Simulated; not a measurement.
Entries from a set of simulations; values are calculated unless marked as measured.

```
! title: MoPO5: parallel and opposed starts
! method: PBE with U = 2 eV on Mo d; plane-wave spin-polarised DFT, collinear, default PAW files, self-consistent single point (and 2 further levels or steps)
! program: unnamed code
! settings of one run: cutoff 420 eV, 6×6×6 k-mesh, Fermi-Dirac occupations, smearing width 0.1 eV, start orbitals atoms
! cost: 4 runs, 25 min in all on 4 threads of Arm Neoverse V1, shared host (the runs of this entry)
! notes: Functional: PBE with U = 2 eV on Mo d. The cell is a computed entry of a database, at its computed volume; whether it is the phase that this substance takes at low temperature was not checked, so the results belong to this structure alone. The self-consistent state leaves out spin–orbit coupling, though moments sit on 4d or 5d atoms.
! lowest state found: antiferromagnetic (initial antiferro +−)
! largest site moment in that state: 0.393 μB
! net moment a cell in that state: 0 μB
! next state: ferromagnetic, 1.68 meV a magnetic atom higher
CELL_PARAMETERS angstrom
6.20613 0.00000 0.00000
0.00000 6.20613 0.00000
0.00000 0.00000 4.21420
ATOMIC_POSITIONS crystal
Mo 0.00000 0.50000 0.80537
Mo 0.50000 0.00000 0.19463
P 0.50000 0.50000 0.50000
P 0.00000 0.00000 0.50000
O 0.69291 0.55586 0.70942
O 0.05586 0.80709 0.70942
O 0.94414 0.19291 0.70942
O 0.30709 0.44414 0.70942
O 0.50000 0.00000 0.79686
O 0.00000 0.50000 0.20314
O 0.19291 0.05586 0.29058
O 0.55586 0.30709 0.29058
O 0.44414 0.69291 0.29058
O 0.80709 0.94414 0.29058
```

[Logs and program files are shortened in this print: banners, set-up blocks, solver, clock and traceback lines can be left out without a mark of their own.]

[Logs are printed without paths, hosts, clocks, repeated set-up lines and the standing remarks that a program may print on its own settings, such as how far it seeks lower states.]

[Hosts, paths, dates, database ids (printed as entryN), source tags and the programs' standing remarks are cut or masked in the printed files.]

[Where a cell is said to come from a database of computed structures, the database is the Materials Project.]
